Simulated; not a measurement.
## The complex V_B-Se_P in BP (F-43m) at charge −2

Wanted: the geometry of V_B-Se_P at charge −2 in BP (F-43m), and the states that it brings. We take a cell of 54 host atoms with 1 site emptied and Se put on another atom's site.

Main program and level: unnamed code; plane-wave PAW DFT, r2SCAN; relaxation and single points of a defect supercell at fixed charge in a uniform background.

## 1. Set-up

The cell holds 53 atoms: 26 B, 26 P and 1 Se. Its edges and angles: a = 9.623 Å, b = 9.623 Å, c = 9.623 Å, α = 60.0°, β = 60.0°, γ = 60.0°. It derives from BP (space group F-43m). Nearest the centre at fractional (0.625, 0.292, 0.625): Se22 at 0.98 Å, P24 at 2.47 Å, P40 at 2.47 Å, P28 at 2.47 Å, B41 at 2.47 Å, B45 at 2.47 Å, B29 at 2.47 Å, B5 at 3.35 Å. The cell carries charge −2.

Known beforehand: the electronic dielectric constant, 9.31, and the static one, 9.42, computed on the host (DFPT, PBEsol, on the r2SCAN cell), and a cell off the functional's own equilibrium shifts the ionic part.

The cell's shortest repeat is 9.6 Å.

Spin is on, and the cell's moment is fixed at 2 μB.

## 2. Relaxing the atoms, r2SCAN

Random displacements of about 0.05 Å break the site symmetry at the start, so that the relaxation can reach a distorted minimum if there is one. Forces are taken on a 2×2×2 shifted mesh. The cell holds 2 electrons more than the neutral one, with a uniform background that keeps it neutral on the whole. The moment is locked at 2 μB to get this spin state; other moments, where tried, are runs of their own.

The input, qm2_M2.relax/input.yaml:

```yaml
crystal:
  lattice:
    - [0.0, 6.80455623, 6.80455623]
    - [6.80455623, 0.0, 6.80455623]
    - [6.80455623, 6.80455623, 0.0]
  atoms:
    - { symbol: B, position: [0.0, 0.0, 0.0] }
    - { symbol: P, position: [0.25, 0.25, 0.25] }
    - { symbol: B, position: [0.0, 0.0, 0.33333333] }
    - { symbol: P, position: [0.25, 0.25, 0.58333333] }
    - { symbol: B, position: [0.0, 0.0, 0.66666667] }
    - { symbol: P, position: [0.25, 0.25, 0.91666667] }
    - { symbol: B, position: [0.0, 0.33333333, 0.0] }
    - { symbol: P, position: [0.25, 0.58333333, 0.25] }
    - { symbol: B, position: [0.0, 0.33333333, 0.33333333] }
    - { symbol: P, position: [0.25, 0.58333333, 0.58333333] }
    - { symbol: B, position: [0.0, 0.33333333, 0.66666667] }
    - { symbol: P, position: [0.25, 0.58333333, 0.91666667] }
    - { symbol: B, position: [0.0, 0.66666667, 0.0] }
    - { symbol: P, position: [0.25, 0.91666667, 0.25] }
    - { symbol: B, position: [0.0, 0.66666667, 0.33333333] }
    - { symbol: P, position: [0.25, 0.91666667, 0.58333333] }
    - { symbol: B, position: [0.0, 0.66666667, 0.66666667] }
    - { symbol: P, position: [0.25, 0.91666667, 0.91666667] }
    - { symbol: B, position: [0.33333333, 0.0, 0.0] }
    - { symbol: P, position: [0.58333333, 0.25, 0.25] }
    - { symbol: B, position: [0.33333333, 0.0, 0.33333333] }
    - { symbol: Se, position: [0.58333333, 0.25, 0.58333333] }
    - { symbol: B, position: [0.33333333, 0.0, 0.66666667] }
    - { symbol: P, position: [0.58333333, 0.25, 0.91666667] }
    - { symbol: B, position: [0.33333333, 0.33333333, 0.0] }
    - { symbol: P, position: [0.58333333, 0.58333333, 0.25] }
    - { symbol: B, position: [0.33333333, 0.33333333, 0.33333333] }
    - { symbol: P, position: [0.58333333, 0.58333333, 0.58333333] }
    - { symbol: B, position: [0.33333333, 0.33333333, 0.66666667] }
    - { symbol: P, position: [0.58333333, 0.58333333, 0.91666667] }
    - { symbol: B, position: [0.33333333, 0.66666667, 0.0] }
    - { symbol: P, position: [0.58333333, 0.91666667, 0.25] }
    - { symbol: B, position: [0.33333333, 0.66666667, 0.33333333] }
    - { symbol: P, position: [0.58333333, 0.91666667, 0.58333333] }
    - { symbol: B, position: [0.33333333, 0.66666667, 0.66666667] }
    - { symbol: P, position: [0.58333333, 0.91666667, 0.91666667] }
    - { symbol: B, position: [0.66666667, 0.0, 0.0] }
    - { symbol: P, position: [0.91666667, 0.25, 0.25] }
    - { symbol: B, position: [0.66666667, 0.0, 0.33333333] }
    - { symbol: P, position: [0.91666667, 0.25, 0.58333333] }
    - { symbol: B, position: [0.66666667, 0.0, 0.66666667] }
    - { symbol: P, position: [0.91666667, 0.25, 0.91666667] }
    - { symbol: B, position: [0.66666667, 0.33333333, 0.0] }
    - { symbol: P, position: [0.91666667, 0.58333333, 0.25] }
    - { symbol: B, position: [0.66666667, 0.33333333, 0.33333333] }
    - { symbol: P, position: [0.91666667, 0.58333333, 0.58333333] }
    - { symbol: P, position: [0.91666667, 0.58333333, 0.91666667] }
    - { symbol: B, position: [0.66666667, 0.66666667, 0.0] }
    - { symbol: P, position: [0.91666667, 0.91666667, 0.25] }
    - { symbol: B, position: [0.66666667, 0.66666667, 0.33333333] }
    - { symbol: P, position: [0.91666667, 0.91666667, 0.58333333] }
    - { symbol: B, position: [0.66666667, 0.66666667, 0.66666667] }
    - { symbol: P, position: [0.91666667, 0.91666667, 0.91666667] }
  host:
    repeats: [3, 3, 3]
    atoms:
      - { symbol: B, position: [0.0, 0.0, 0.0] }
      - { symbol: P, position: [0.75, 0.75, 0.75] }
total_charge: -2
basis:
  ecutwfc: 500
  xc_grid: 2
hamiltonian:
  xc: r2scan
  pseudopotentials: { kind: paw, paw: { folder: soft_1 } }
kpoints:
  mp_grid: { grid: [2, 2, 2], shift: [0.5, 0.5, 0.5] }
magnetization:
  spin_polarized: true
  initial_magnetization: 2
  spin_locking: { lock_magnetization: hard }
scf:
  occupations: { method: fixed }
  max_iter: 80
output:
  forces: true
  charged_corrections:
    epsilon: 9.31
    static_epsilon: 9.42
    defect_position: [0.625, 0.291667, 0.625]
relax:
  f_tol: 0.02
  max_steps: 80
  random_displacement: { amplitude: 0.05, seed: 3709 }
checkpoint:
  write: "../qm2_M2.relax.run"
  compress: false
  write_wavefunctions: true
  write_every: 100000
```

On the command line:

```bash
$ dft run input.yaml --threads 4 --pin off --max-ram 7536MiB --backend cpu --events-out ev --progress --plain --runs-dir out
```

Numbers of over 12 decimals in the logs are rounded to 6 here.

Log:

```text
[... repeated set-up lines and file paths are left out, and long positions are rounded to six places ...]
Warning: This run holds its total moment fixed (magnetization.spin_locking.lock_magnetization: hard) and mixes its density by anderson or broyden (scf.mixing.algorithm, typed or taken by auto). [...]
Engine: dft, aarch64-unknown-linux-gnu
Pseudopotentials: kind: paw
Pseudopotential: B, paw, valence charge 3, recommended cutoff 500 eV (meta_gga), soft_1/B.paw
Pseudopotential: P, paw, valence charge 5, recommended cutoff 500 eV (meta_gga), soft_1/P.paw
Pseudopotential: Se, paw, valence charge 16, recommended cutoff 500 eV (meta_gga), soft_1/Se.paw
Functional definition: r2SCAN
  parameter k0 = 0.174
  parameter k1 = 0.065
  parameter a1 = 4.9479
  exchange = r2scan_x(k0 = k0, k1 = k1, a1 = a1)
  correlation = r2scan_c
Crystal: 53 atoms, lattice volume = 630.129 Å³
Basis set: ecut = 500 eV, 16049 PW (Γ), exchange–correlation on 144×144×144 points (8 copies of the dense FFT grid, shifted against one another)
Bands: 167, of which v1, the nominal top of the filled ones, is band 113 counted from 1 (112 counted from 0)
Symmetry: 1 space group operations
k-points: 4 of 8 (time reversal used)
Non-local potential: B, projectors of the file, l = 0: 2, l = 1: 2, l = 2: 1
Non-local potential: P, projectors of the file, l = 0: 2, l = 1: 2, l = 2: 1
Non-local potential: Se, projectors of the file, l = 0: 2, l = 1: 2, l = 2: 3, l = 3: 1
PAW form: soft (Blöchl's): semilocal exchange-correlation on the pseudo side does not see the compensation charge
PAW frozen core: B, regenerated for the run's functional (the file was generated under x = pbe(κ = 0.804, μ = 0.219515), c = pbe(β = 0.066725))
PAW frozen core: P, regenerated for the run's functional (the file was generated under x = pbe(κ = 0.804, μ = 0.219515), c = pbe(β = 0.066725))
PAW frozen core: Se, regenerated for the run's functional (the file was generated under x = pbe(κ = 0.804, μ = 0.219515), c = pbe(β = 0.066725))
PAW one-centre angular grid: B, 302 points (default); XC on 223 of its mesh's 2233 points in the sphere
PAW one-centre angular grid: P, 302 points (default); XC on 160 Gauss nodes
PAW one-centre angular grid: Se, 590 points (default); XC on 160 Gauss nodes
Initial density: superposition of atomic densities (chi_scale 0.1, normalization cell, long waves kept (reshape's long-wave potential 0.22 eV rms))
Starting moments: Σ|m| = 2 μB on 53 of 53 sites
Initial wavefunctions: pseudopotential atomic-orbital guess
Functional: x = r2scan, c = r2scan; τ floored in thin density (d = 2e-4 eV/Å³)
SCF iter   1: F=—  HF=-29299.563338 eV  |F-HF|=—  |Δ(HF+E_count)|=         —  Δρ=4.36e-2 (↑4.24e-2 ↓4.36e-2)  dr2=6.50e1  dr2_τ=1.44e0  dr2_m=4.88e-2  M=2.000 μB ∫|m|=2.006 μB  β_m=1.20  ethr=3.10e-3  ⟨swp⟩=5.8  Hψ=4764  notcnv=0  defer=392
preconditioner: auto → Resta (q_TF=auto, 2.300 Å⁻¹)  ε∞=4.5  [insulator: Δε(μ)=0.059 eV  Ē_g=11.616 eV  n_scr=136 (ndim 8)  ℏωp=21.7 eV  f_vac=0.000  ε∞_Penn≈4.5]
spin=Collinear: Resta preconditioning applied to the charge; magnetization (m = ρ↑ − ρ↓) channel mixes plain (no charge-response kernel on spin).
SCF iter   2: F=—  HF=-29290.884402 eV  |F-HF|=—  |Δ(HF+E_count)|=    8.68e0  Δρ=2.94e-2 (↑2.94e-2 ↓2.91e-2)  dr2=2.47e1  dr2_τ=4.74e-2  dr2_m=4.29e-2  M=2.000 μB ∫|m|=2.011 μB  β_m=1.20  ethr=3.10e-3  ⟨swp⟩=3.0  Hψ=2344  notcnv=0  defer=407  κ⁻¹=1.0e0(r=1)
SCF iter   3: F=—  HF=-29286.811630 eV  |F-HF|=—  |Δ(HF+E_count)|=    4.07e0  Δρ=1.26e-2 (↑1.25e-2 ↓1.26e-2)  dr2=3.49e0  dr2_τ=1.35e-2  dr2_m=3.96e-2  M=2.000 μB ∫|m|=2.133 μB  β_m=1.20  ethr=3.10e-3  ⟨swp⟩=3.0  Hψ=2190  notcnv=0  defer=403  κ⁻¹=8.1e-2(r=2)
SCF iter   4: F=—  HF=-29286.636094 eV  |F-HF|=—  |Δ(HF+E_count)|=   1.76e-1  Δρ=5.83e-3 (↑5.80e-3 ↓5.83e-3)  dr2=8.42e-1  dr2_τ=2.69e-3  dr2_m=1.57e-3  M=2.000 μB ∫|m|=2.050 μB  β_m=1.20  ethr=1.55e-3  ⟨swp⟩=3.1  Hψ=1998  notcnv=0  defer=410  κ⁻¹=1.0e-2(r=3)
SCF iter   5: F=—  HF=-29286.606274 eV  |F-HF|=—  |Δ(HF+E_count)|=   2.98e-2  Δρ=1.92e-3 (↑1.92e-3 ↓1.87e-3)  dr2=8.90e-2  dr2_τ=4.43e-4  dr2_m=2.22e-3  M=2.000 μB ∫|m|=2.017 μB  β_m=1.20  ethr=3.73e-4  ⟨swp⟩=2.5  Hψ=2111  notcnv=0  defer=414  κ⁻¹=2.7e-3(r=4)
SCF iter   6: F=—  HF=-29286.620722 eV  |F-HF|=—  |Δ(HF+E_count)|=   1.44e-2  Δρ=8.52e-4 (↑7.83e-4 ↓8.52e-4)  dr2=1.26e-2  dr2_τ=1.87e-4  dr2_m=3.59e-4  M=2.000 μB ∫|m|=2.023 μB  β_m=1.20  ethr=3.94e-5  ⟨swp⟩=3.0  Hψ=1855  notcnv=0  defer=416  κ⁻¹=3.6e-4(r=5)
SCF iter   7: F=—  HF=-29286.623220 eV  |F-HF|=—  |Δ(HF+E_count)|=   2.50e-3  Δρ=6.11e-4 (↑5.46e-4 ↓6.11e-4)  dr2=7.49e-3  dr2_τ=8.72e-5  dr2_m=9.15e-5  M=2.000 μB ∫|m|=2.028 μB  β_m=1.20  ethr=5.56e-6  ⟨swp⟩=2.8  Hψ=1886  notcnv=0  defer=416  κ⁻¹=6.1e-5(r=6)
SCF iter   8: F=—  HF=-29286.623772 eV  |F-HF|=—  |Δ(HF+E_count)|=   5.53e-4  Δρ=3.60e-4 (↑3.43e-4 ↓3.60e-4)  dr2=2.87e-3  dr2_τ=2.91e-5  dr2_m=1.11e-5  M=2.000 μB ∫|m|=2.028 μB  β_m=1.20  ethr=3.32e-6  ⟨swp⟩=2.5  Hψ=2204  notcnv=0  defer=416  κ⁻¹=2.7e-5(r=7)
SCF iter   9: F=—  HF=-29286.624235 eV  |F-HF|=—  |Δ(HF+E_count)|=   4.62e-4  Δρ=2.00e-4 (↑1.33e-4 ↓2.00e-4)  dr2=5.82e-4  dr2_τ=6.29e-6  dr2_m=7.16e-5  M=2.000 μB ∫|m|=2.028 μB  β_m=1.20  ethr=1.27e-6  ⟨swp⟩=2.5  Hψ=1826  notcnv=0  defer=416  κ⁻¹=5.7e-6(r=8)
SCF iter  10: F=—  HF=-29286.624443 eV  |F-HF|=—  |Δ(HF+E_count)|=   2.08e-4  Δρ=1.63e-4 (↑9.12e-5 ↓1.63e-4)  dr2=4.67e-4  dr2_τ=3.15e-6  dr2_m=3.41e-5  M=2.000 μB ∫|m|=2.029 μB  β_m=1.20  ethr=2.57e-7  ⟨swp⟩=2.6  Hψ=1713  notcnv=0  defer=416  κ⁻¹=2.0e-6(r=8)
SCF iter  11: F=—  HF=-29286.624507 eV  |F-HF|=—  |Δ(HF+E_count)|=   6.40e-5  Δρ=7.37e-5 (↑6.53e-5 ↓7.37e-5)  dr2=8.92e-5  dr2_τ=7.97e-7  dr2_m=2.98e-6  M=2.000 μB ∫|m|=2.029 μB  β_m=1.20  ethr=2.07e-7  ⟨swp⟩=2.9  Hψ=1726  notcnv=0  defer=416  κ⁻¹=8.4e-6(r=8)
SCF iter  12: F=—  HF=-29286.624531 eV  |F-HF|=—  |Δ(HF+E_count)|=   2.36e-5  Δρ=4.19e-5 (↑2.99e-5 ↓4.19e-5)  dr2=3.04e-5  dr2_τ=2.06e-7  dr2_m=2.00e-6  M=2.000 μB ∫|m|=2.029 μB  β_m=1.20  ethr=3.95e-8  ⟨swp⟩=3.2  Hψ=1904  notcnv=0  defer=416  κ⁻¹=1.2e-5(r=8)
SCF iter  13: F=—  HF=-29286.624538 eV  |F-HF|=—  |Δ(HF+E_count)|=   7.73e-6  Δρ=1.32e-5 (↑1.13e-5 ↓1.32e-5)  dr2=3.02e-6  dr2_τ=1.93e-8  dr2_m=1.86e-7  M=2.000 μB ∫|m|=2.029 μB  β_m=1.20  ethr=4.42e-9  ⟨swp⟩=3.1  Hψ=4194  notcnv=0  κ⁻¹=2.4e-5(r=8)
SCF iter  14: F=-29286.624539 eV  HF=-29286.624539 eV  |F-HF|=2.63e-7  |Δ(HF+E_count)|=   9.59e-7  Δρ=5.09e-6 (↑4.85e-6 ↓5.09e-6)  dr2=5.26e-7  dr2_τ=5.52e-9  dr2_m=1.06e-8  M=2.000 μB ∫|m|=2.029 μB  ethr=1.33e-9  ⟨swp⟩=4.6  Hψ=3303  notcnv=0
SCF 1 converged in 14 iterations: F = -29286.624539 eV  dr2 = 5.26e-7
[...]
SCF iter   5: F=—  HF=-29288.169537 eV  |F-HF|=—  |Δ(HF+E_count)|=   2.00e-4  Δρ=2.18e-5 (↑1.63e-5 ↓2.18e-5)  dr2=1.14e-5  dr2_τ=6.21e-8  dr2_m=6.60e-7  M=2.000 μB ∫|m|=2.022 μB  β_m=1.20  ethr=2.09e-8  ⟨swp⟩=2.9  Hψ=1712  notcnv=0  defer=369  κ⁻¹=6.3e-4(r=4)
SCF iter   6: F=—  HF=-29288.169538 eV  |F-HF|=—  |Δ(HF+E_count)|=   5.09e-7  Δρ=5.91e-6 (↑5.56e-6 ↓5.91e-6)  dr2=6.03e-7  dr2_τ=2.81e-9  dr2_m=1.58e-8  M=2.000 μB ∫|m|=2.022 μB  β_m=1.20  ethr=5.05e-9  ⟨swp⟩=3.1  Hψ=1892  notcnv=0  defer=369  κ⁻¹=2.0e-4(r=5)
SCF iter   7: F=—  HF=-29288.169538 eV  |F-HF|=—  |Δ(HF+E_count)|=   2.13e-7  Δρ=3.63e-6 (↑2.61e-6 ↓3.63e-6)  dr2=2.25e-7  dr2_τ=8.33e-10  dr2_m=1.13e-8  M=2.000 μB ∫|m|=2.022 μB  β_m=1.20  ethr=2.67e-10  ⟨swp⟩=2.0  Hψ=1748  notcnv=0  defer=369  κ⁻¹=6.6e-5(r=6)
SCF iter   8: F=—  HF=-29288.169538 eV  |F-HF|=—  |Δ(HF+E_count)|=   1.09e-7  Δρ=1.70e-6 (↑1.22e-6 ↓1.70e-6)  dr2=5.41e-8  dr2_τ=3.64e-10  dr2_m=3.47e-9  M=2.000 μB ∫|m|=2.022 μB  β_m=1.20  ethr=4.42e-11  ⟨swp⟩=5.2  Hψ=3970  notcnv=0  κ⁻¹=2.0e-5(r=7)
SCF iter   9: F=—  HF=-29288.169538 eV  |F-HF|=—  |Δ(HF+E_count)|=   2.54e-8  Δρ=7.57e-7 (↑5.21e-7 ↓7.57e-7)  dr2=1.14e-8  dr2_τ=6.72e-11  dr2_m=4.54e-10  M=2.000 μB ∫|m|=2.022 μB  β_m=1.20  ethr=2.39e-11  ⟨swp⟩=4.6  Hψ=3406  notcnv=0  κ⁻¹=2.9e-6(r=8)
SCF iter  10: F=-29288.169538 eV  HF=-29288.169538 eV  |F-HF|=9.09e-10  |Δ(HF+E_count)|=   4.63e-9  Δρ=3.90e-7 (↑3.16e-7 ↓3.90e-7)  dr2=2.85e-9  dr2_τ=2.28e-11  dr2_m=1.48e-10  M=2.000 μB ∫|m|=2.022 μB  ethr=5.05e-12  ⟨swp⟩=4.0  Hψ=2963  notcnv=0
SCF 9 converged in 10 iterations: F = -29288.169538 eV  dr2 = 2.85e-9
relax step   9: F+E_penalty+E_count = -29288.16953811 eV  Δ(F+E_penalty+E_count) = -1.348e-5 eV  max|allowed force component| = 4.088e-3 eV/Å  Δτ_max = 0.0019 Å  (10 SCF iters, accepted)
NSCF: frozen V_eff on 4 k-points
the band table was solved once a step of the walk had ended and its energy, with any forces and stress, was formed, with the checks that follow a solve (7909 applications of the Hamiltonian). They found nothing against the state; [...]
iter 1 solved again at ethr=1.26e-12 eV; its pass at ethr=3.10e-3 eV (dr2=2.84e-9 eV) is discarded
SCF iter   1: F=—  HF=-29288.169538 eV  |F-HF|=—  |Δ(HF+E_count)|=         —  Δρ=3.90e-7 (↑3.16e-7 ↓3.90e-7)  dr2=2.83e-9  dr2_τ=2.28e-11  dr2_m=1.49e-10  M=2.000 μB ∫|m|=2.022 μB  β_m=1.20  ethr=1.26e-12  ⟨swp⟩=3.0  Hψ=4604  notcnv=0
SCF iter   2: F=-29288.169538 eV  HF=-29288.169538 eV  |F-HF|=4.55e-10  |Δ(HF+E_count)|=   1.28e-9  Δρ=3.84e-7 (↑2.39e-7 ↓3.84e-7)  dr2=3.47e-9  dr2_τ=1.11e-11  dr2_m=9.50e-11  M=2.000 μB ∫|m|=2.022 μB  ethr=1.25e-12  ⟨swp⟩=3.0  Hψ=2248  notcnv=0
SCF 10 converged in 2 iterations: F = -29288.169538 eV  dr2 = 3.47e-9
NSCF: frozen V_eff on 4 k-points
the band table was solved once a step of the walk had ended and its energy, with any forces and stress, was formed, with the checks that follow a solve (4959 applications of the Hamiltonian). They found nothing against the state; [...]
SCF converged after 2 iterations
Stability not checked: this state was not tested for a lower state beside it, because the mixer in use, unlike msr1, does not test its closes by its own steps (another_mixer; see scf.mixing.algorithm and scf.lower_state_search)
Magnetization: 2.0000 μB (114.0000 up, 112.0000 down)
Absolute magnetization: 2.0242 μB (∫|ρ↑−ρ↓|, with the PAW one-centre terms)
Spin contamination: 0.0059 ħ² per cell (⟨S²⟩ above its minimum at these occupations)
Per-site moments (μB) at R_I (Å): [(0.00594588, 0.809402), (0.018481, 0.805549), (0.00678904, 0.809549), [... 50 left out ...]
Free energy (F): -29288.169538 eV
Harris-Foulkes:  -29288.169538 eV  (|F-HF|=4.55e-10)
Internal energy: -29288.169538 eV  (E = F + TS)
E sigma→0 (E₀):  -29288.169538 eV
Fermi energy:    10.582587 (↑ 10.930834, ↓ 10.234340) eV
--- Per-component energies (eV) ---
  E_band       = 119.449434
  E_kinetic    = 3281.595597
  E_local      = -4846.261934  (includes V_loc(G=0)·N_el)
  E_nonlocal   = 664.100002
  E_hartree    = 2156.380967
  E_xc         = -2740.593753
  E_vxc        = -2960.721904  (∫ρ·V_xc dr)
  E_paw        = -18929.480079  (= ΣΔE_a)
  E_vpaw       = -467.145433  (= ΣTr[D̂ρ^β])
  E_aug_tail   = 0.000001  (compensation charges beyond the density's cutoff)
  E_vtau       = 135.121159  (kinetic-family band-sum trace: ∫τ·v_τ [+ j·A + Jᵃ·Aᵃ] dr)
  E_ewald      = -8869.304183
  E_core_change = -4.606156  (= ΣΔE_core)
  E_smearing   = -0.000000  (= −TS)
  E_closure    = -0.000000  (closes the sum)
  E_deformation_potential = -32.311395  (in the stress; not in F)
  Σ components = -29288.169538   (vs F -29288.169538, Δ=0.00e0)
--- Forces (eV/Å), atoms counted from 1 ---
  atom   1  B      0.00066467     0.00036793    -0.00087289
  atom   2  P      0.00115147     0.00137244    -0.00156762
  [... 2 atoms left out ...]
  atom   5  B      0.00158878    -0.00066656     0.00331364
  [... 16 atoms left out ...]
  atom  22  Se     0.00211439     0.00235176     0.00227941
  [... 1 atom left out ...]
  atom  24  P      0.00063700     0.00360711    -0.00108334
  [... 3 atoms left out ...]
  atom  28  P      0.00166709    -0.00345113    -0.00032131
  atom  29  B     -0.00057770    -0.00180831    -0.00277106
  [... 7 atoms left out ...]
  atom  37  B     -0.00034057    -0.00202794     0.00192469
  [... 2 atoms left out ...]
  atom  40  P     -0.00106969     0.00333495    -0.00410289
  atom  41  B     -0.00156684    -0.00351600    -0.00168833
  [... 3 atoms left out ...]
  atom  45  B     -0.00118043    -0.00096527    -0.00072123
  [... 5 atoms left out ...]
  atom  51  P      0.00027209     0.00032706    -0.00007746
  [... 2 atoms left out ...]
  max |Σ_I F_I| component: 2.00e-3 eV/Å
--- Charged-cell corrections in eV (Makov–Payne, q = -2.000 e, ε = 9.420) ---
  F (periodic)     = -29288.169538  (uncorrected; the corrections below are reported, never added to it)
  E_corr1          = +1.029977  (monopole, q²α_M/2εL)
  F Makov-Payne    = -29287.139561  (F + E_corr1; no measured alignment; for a localised charge, not one spread in a band: unchecked)
  no potential alignment in this run, which stands beside a crystal: run the host's input off dft write-host-input, and read the two finished runs by dft place-levels (neither reads a slab, a wire or a sheet, whose cell leaves a vacuum)
--- Band table (eV; the first three rows and the last of 8) ---
  k-point 0 ↑: bands = ["-40.0081", "-40.0077", "-39.9134", "-39.9115", [... 159 left out ...] "15.4319", "15.7011", "15.7074", "15.7234"]
  k-point 1 ↑: bands = ["-40.0081", "-40.0077", "-39.9134", "-39.9115", [... 159 left out ...] "15.5800", "15.6583", "15.6914", "15.7993"]
  [... further k-points left out ...]
--- Relaxed structure (9 steps of the walk, 8 accepted, 0 SCFs on fresh bases) ---
  F+E_penalty+E_count = -29288.16953811 eV   max|allowed force component| = 4.088e-3 eV/Å
  atoms:
    - { symbol: B, position: [-0.000347, 0.000775, -0.000258] }
    - { symbol: P, position: [0.248846, 0.250945, 0.249085] }
    [... 2 atoms left out ...]
    - { symbol: B, position: [-0.001440, 0.003590, 0.665968] }
    [... 16 atoms left out ...]
    - { symbol: Se, position: [0.588026, 0.255363, 0.588478] }
    [... 1 atom left out ...]
    - { symbol: P, position: [0.584284, 0.252032, 0.914183] }
    [... 3 atoms left out ...]
    - { symbol: P, position: [0.586299, 0.581284, 0.584194] }
    - { symbol: B, position: [0.325773, 0.335143, 0.668104] }
    [... 7 atoms left out ...]
    - { symbol: B, position: [0.665289, 0.002528, 0.000430] }
    [... 2 atoms left out ...]
    - { symbol: P, position: [0.913930, 0.253768, 0.583925] }
    - { symbol: B, position: [0.667776, -0.006884, 0.668136] }
    [... 3 atoms left out ...]
    - { symbol: B, position: [0.667707, 0.335083, 0.326041] }
    [... 5 atoms left out ...]
    - { symbol: P, position: [0.916871, 0.917400, 0.583135] }
    [... 2 atoms left out ...]
```

Run time: 11 min. Hardware: 4 threads of Arm Neoverse V1, shared host; peak memory 3.7 GiB.

(Part 1 of 2 ends here.)

[Logs are printed without paths, hosts, clocks, repeated set-up lines and the standing remarks that a program may print on its own settings, such as how far it seeks lower states.]

[Hosts, paths, dates, database ids (printed as entryN), source tags and the programs' standing remarks are cut or masked in the printed files.]

[A defect's name tells the site on which it was built; relaxed atoms can leave that site.]

[For some hosts the program warned that the k-mesh of the response run may be too coarse for force constants and the static dielectric constant; such warnings are not shown here.]
